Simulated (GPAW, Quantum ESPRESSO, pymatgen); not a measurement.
## V3Si: is the PBE cell converged?

A determination of V3Si (Physica Status Solidi, Sectio A: Applied Research 44 499 1977; from the Crystallography Open Database) has the symmetry Pm-3n by its coordinates and, in the standard setting, a = 4.7249 Å; the temperature isn't stated. Of 3 other database entries left by a screen for date, conditions and known doubts (one for each paper, copies merged, outliers from papers on other subjects dropped), 3 agree within 0.3 % on the edges; their volumes differ by -0.2 to +0.8 %. An edge of 4.7243 Å at 300 K is reported in arxiv:2309.11055. The runs start from another database entry of the same phase, one of these (a = 4.7320 Å). The calculations give a static lattice, without the thermal and zero-point expansion that the measured cell holds, so a cell somewhat smaller than measured can be the better one. Before PBE is judged against this, how far do numerical settings and the program move its result?

Program: Quantum ESPRESSO 7.5. Level of theory: plane-wave DFT, scalar-relativistic, without spin-orbit coupling; levels PBE, program as each step says. Results are calculated unless marked as measured.

This is a report of a sequence of runs, with most program output left out.

### 1. Set-up

It takes space group Pm-3n (No. 223, cubic). The conventional cell has a = 4.732 Å, b = 4.732 Å, c = 4.732 Å, α = 90.00°, β = 90.00°, γ = 90.00°. V has 2 V at 2.37 Å and 4 Si at 2.65 Å nearest. Si has 12 V at 2.65 Å nearest. Farther neighbours are not listed.

### 2. PBE, the base run (Quantum ESPRESSO, GBRV 1.5 ultrasoft)

PBE is the base level; it sets the cell against which the other runs are read. The cutoff is 544 eV.

Contents of pw.in:

```
&control
  calculation = 'vc-relax'
  pseudo_dir = './'
  outdir = './tmp'
  disk_io = 'none'
  tstress = .true.
  tprnfor = .true.
  forc_conv_thr = 3.89e-04
  etot_conv_thr = 1.0e-4
  nstep = 60
/
&system
  ibrav = 0
  nat = 8
  ntyp = 2
  ecutwfc = 40
  ecutrho = 240
  occupations = 'smearing'
  smearing = 'fd'
  degauss = 0.00367
  nspin = 2
  starting_magnetization(1) = 0.40
/
&electrons
  conv_thr = 4.0e-08
  mixing_beta = 0.4
  electron_maxstep = 120
/
&ions
/
&cell
  press_conv_thr = 0.15
/
ATOMIC_SPECIES
  V 50.941 v_pbe_v1.4.uspp.F.UPF
  Si 28.085 si_pbe_v1.uspp.F.UPF
CELL_PARAMETERS angstrom
  4.73200000 0.00000000 0.00000000
  0.00000000 4.73200000 0.00000000
  0.00000000 0.00000000 4.73200000
ATOMIC_POSITIONS crystal
  V 0.25000000 0.00000000 0.50000000
  V 0.50000000 0.75000000 0.00000000
  V 0.75000000 0.00000000 0.50000000
  V 0.50000000 0.25000000 0.00000000
  V 0.00000000 0.50000000 0.75000000
  V 0.00000000 0.50000000 0.25000000
  Si 0.00000000 0.00000000 0.00000000
  Si 0.50000000 0.50000000 0.50000000
K_POINTS automatic
  7 7 7 0 0 0
```

The run is started by

```sh
OMP_NUM_THREADS=1 mpirun -n 4 pw.x -nk 4 -in pw.in > pw.x.log
```

Elapsed: 3.3 min, on 4 MPI ranks of Arm Neoverse V1, shared host; peak memory 0.63 GiB.

Step by step:

| step | energy less that of the first step (eV) | largest force (eV/Å) | volume (Å³) |
| --- | --- | --- | --- |
| 1 | 0.0000 | 0.0000 | 105.96 |
| 2 | -0.0253 | 0.0000 | 103.92 |
| 3 | -0.0254 | 0.0000 | 103.84 |
| 4 | -0.0254 | 0.0000 | 103.82 |
| 5 | -0.0252 | 0.0000 | 103.82 |

| conventional cell, symmetrised | before | after | change |
| --- | --- | --- | --- |
| a (Å) | 4.732 | 4.700 | -0.7 % |
| b (Å) | 4.732 | 4.700 | -0.7 % |
| c (Å) | 4.732 | 4.700 | -0.7 % |
| volume (Å³/atom) | 13.24 | 12.98 | -2.0 % |

The relaxed structure:

```xyz
8
Lattice="4.7000 0.0000 0.0000 0.0000 4.7000 0.0000 0.0000 0.0000 4.7000" Properties=species:S:1:pos:R:3 pbc="T T T"
V     1.1750    0.0000    2.3500
V     2.3500    3.5250    0.0000
V     3.5250    0.0000    2.3500
V     2.3500    1.1750    0.0000
V     0.0000    2.3500    3.5250
V     0.0000    2.3500    1.1750
Si    0.0000    0.0000    0.0000
Si    2.3500    2.3500    2.3500
```

Quantum ESPRESSO ends a cell relaxation with one calculation on a basis chosen anew, whose energy isn't comparable with those of the walk. The program keeps the symmetry of the start, so no distortion to lower symmetry was tested.

Conventional cell: a = 4.7000 Å (-0.53 %); volume 12.978 Å³ an atom; the starting moments died out.

PBE: volume error -1.6 %.

### 3. PBE, k-mesh 4×4×4

This run takes the base input with another k-mesh, to see whether the cell has converged in Brillouin-zone sampling.

Edit pw.in of step 2 so:

```diff
@@ -50,2 +50,2 @@
 K_POINTS automatic
-  7 7 7 0 0 0
+  4 4 4 0 0 0
```

Elapsed: 1.8 min, on 4 MPI ranks; peak memory 0.59 GiB; 7.2 min of CPU time.

Conventional cell: a = 4.6965 Å (-0.60 %); volume 12.949 Å³ an atom; the starting moments died out.

PBE, k-mesh 4×4×4: volume error -1.8 %, against -1.6 % for PBE; the edges move by 0.08 % at most.

### 4. PBE, cutoff 735 eV

This run takes the base input with another plane-wave cutoff, for wavefunctions and density alike. Stress converges more slowly with the basis than energy does, so cells feel a low cutoff first.

Edit pw.in of step 3 so:

```diff
@@ -15,4 +15,4 @@
   ntyp = 2
-  ecutwfc = 40
-  ecutrho = 240
+  ecutwfc = 54
+  ecutrho = 324
   occupations = 'smearing'
@@ -50,2 +50,2 @@
 K_POINTS automatic
-  4 4 4 0 0 0
+  7 7 7 0 0 0
```

Elapsed: 5.8 min, on 4 MPI ranks; peak memory 0.83 GiB; 23 min of CPU time.

Conventional cell: a = 4.6998 Å (-0.53 %); volume 12.977 Å³ an atom; the starting moments died out.

PBE, cutoff 735 eV: volume error -1.6 %, against -1.6 % for PBE; the edges move by 0.00 % at most.

### 5. PBE, cutoff 408 eV

Edit pw.in of step 4 so:

```diff
@@ -15,4 +15,4 @@
   ntyp = 2
-  ecutwfc = 54
-  ecutrho = 324
+  ecutwfc = 30
+  ecutrho = 180
   occupations = 'smearing'
```

The job ended after 1.9 min (4 MPI ranks; peak memory 0.47 GiB; 7.6 min of CPU time).

Conventional cell: a = 4.6511 Å (-1.56 %); volume 12.577 Å³ an atom; the starting moments died out.

PBE, cutoff 408 eV: volume error -4.6 %, against -1.6 % for PBE; the final pressure is -3.31 GPa.

The run started with spin, lost its moment and ended off zero pressure; the cause wasn't traced, so it is left out of the comparison.

### 6. PBE, k-mesh 9×9×9

Edit pw.in of step 5 so:

```diff
@@ -15,4 +15,4 @@
   ntyp = 2
-  ecutwfc = 30
-  ecutrho = 180
+  ecutwfc = 40
+  ecutrho = 240
   occupations = 'smearing'
@@ -50,2 +50,2 @@
 K_POINTS automatic
-  7 7 7 0 0 0
+  9 9 9 0 0 0
```

The job ended after 5.4 min (4 MPI ranks; peak memory 0.68 GiB; 22 min of CPU time).

Conventional cell: a = 4.7001 Å (-0.53 %); volume 12.978 Å³ an atom; the starting moments died out.

PBE, k-mesh 9×9×9: volume error -1.6 %, against -1.6 % for PBE; the edges move by 0.00 % at most.

### 7. PBE (GPAW)

PBE is run once more in GPAW, as an independent check.

An ASE script drives it: GPAW 26.7.0, plane waves to 700 eV, k-mesh 7×7×7, Fermi–Dirac 0.05 eV, symmetry fixed, BFGS on atoms and cell to 0.01 eV/Å.

The run is started by

```sh
OMP_NUM_THREADS=1 mpirun -n 4 gpaw python run.py > run.log
```

Conventional cell: a = 4.7125 Å (-0.26 %); volume 13.082 Å³ an atom; the starting moments died out.

PBE (GPAW): volume error -0.8 %, against -1.6 % for PBE; the edges move by 0.27 % at most; the session doesn't test why, and the cutoff of that run wasn't checked.

### 8. PBE (QE, PseudoDojo)

Quantum ESPRESSO runs PBE again with another set of potentials, PseudoDojo 0.4.1 norm-conserving, and a cutoff of 1143 eV that wasn't tested.

Edit pw.in of step 6 so:

```diff
@@ -15,4 +15,4 @@
   ntyp = 2
-  ecutwfc = 40
-  ecutrho = 240
+  ecutwfc = 84
+  ecutrho = 336
   occupations = 'smearing'
@@ -34,4 +34,4 @@
 ATOMIC_SPECIES
-  V 50.941 v_pbe_v1.4.uspp.F.UPF
-  Si 28.085 si_pbe_v1.uspp.F.UPF
+  V 50.941 V.upf
+  Si 28.085 Si.upf
 CELL_PARAMETERS angstrom
@@ -50,2 +50,2 @@
 K_POINTS automatic
-  9 9 9 0 0 0
+  7 7 7 0 0 0
```

The run is started by

```sh
OMP_NUM_THREADS=1 mpirun -n 4 pw.x -nk 4 -in pw.in > pw.x.log
```

Wall time 10 min (4 MPI ranks); peak memory 0.92 GiB.

Conventional cell: a = 4.7017 Å (-0.49 %); volume 12.992 Å³ an atom; the starting moments died out.

PBE (QE, PseudoDojo): volume error -1.5 %, against -1.6 % for PBE; the edges move by 0.04 % at most.

### 9. PBE, k-mesh 1×1×1

The next run changes the settings shown in the input.

Edit pw.in of step 8 so:

```diff
@@ -9,3 +9,3 @@
   etot_conv_thr = 1.0e-4
-  nstep = 60
+  nstep = 30
 /
@@ -15,4 +15,4 @@
   ntyp = 2
-  ecutwfc = 84
-  ecutrho = 336
+  ecutwfc = 40
+  ecutrho = 240
   occupations = 'smearing'
@@ -34,4 +34,4 @@
 ATOMIC_SPECIES
-  V 50.941 V.upf
-  Si 28.085 Si.upf
+  V 50.941 v_pbe_v1.4.uspp.F.UPF
+  Si 28.085 si_pbe_v1.uspp.F.UPF
 CELL_PARAMETERS angstrom
@@ -50,2 +50,2 @@
 K_POINTS automatic
-  7 7 7 0 0 0
+  1 1 1 0 0 0
```

Run time: 32 s. Hardware: 4 MPI ranks; peak memory 0.5 GiB; 2.2 min of CPU time.

The run finished. A setting was moved off its sound value on purpose, so it serves as a test and not as the result.

The fault put into the input: one k-point (grid = [1, 1, 1]).

Cell at the end: a = 4.545 Å, against 4.700 Å for PBE.

So few k-points sample the bands at unrepresentative places. The cure is a mesh converged for this cell size.

### 10. All runs together

| run | Δa (%) | ΔV (%) | wall time |
| --- | --- | --- | --- |
| PBE | -0.53 | -1.6 | 3.3 min |
| PBE, k-mesh 4×4×4 | -0.60 | -1.8 | 1.8 min |
| PBE, cutoff 735 eV | -0.53 | -1.6 | 5.8 min |
| PBE, k-mesh 9×9×9 | -0.53 | -1.6 | 5.4 min |
| PBE (GPAW) | -0.26 | -0.8 | – |
| PBE (QE, PseudoDojo) | -0.49 | -1.5 | 10 min |

Quantum ESPRESSO times are on 4 MPI ranks of Arm Neoverse V1, shared host.

### 11. What came out

```
measured volume                  : 13.185 Å³ an atom
PBE, base settings               : 12.978 Å³ an atom (-1.6 %)
range over the runs of the table : -1.8 to -0.8 %
```

Among the runs of the table, settings and programs move the PBE volume by 0.8 points at most (PBE (GPAW)) and single edges by 0.26 %, against a volume error of -1.6 % in the base run. A denser mesh and a higher cutoff move no edge by more than 0.01 %. Across programs and their potentials the volume differs by +0.8 points (PBE (GPAW)) and +0.1 points (PBE (QE, PseudoDojo)); their own cutoffs and meshes weren't tested, so this compares set-ups and not programs. Thermal and zero-point motion add to the measured volume, from a few tenths of a percent in stiff or open networks to a few percent in soft salts, soft metals and crystals of the lightest elements. A static lattice lacks it, so the fair target lies below the measured volume, by an amount that wasn't calculated. The other entries differ from the reference by up to 0.8 % in volume. The series held 11 more runs that this account leaves out. Their results may lie outside the ranges given here.

[Logs are printed without paths, hosts, clocks, repeated set-up lines and the standing remarks that a program may print on its own settings, such as how far it seeks lower states.]

[Hosts, paths, dates, database ids (printed as entryN), source tags and the programs' standing remarks are cut or masked in the printed files.]

[Quantum ESPRESSO's closing line is left out.]
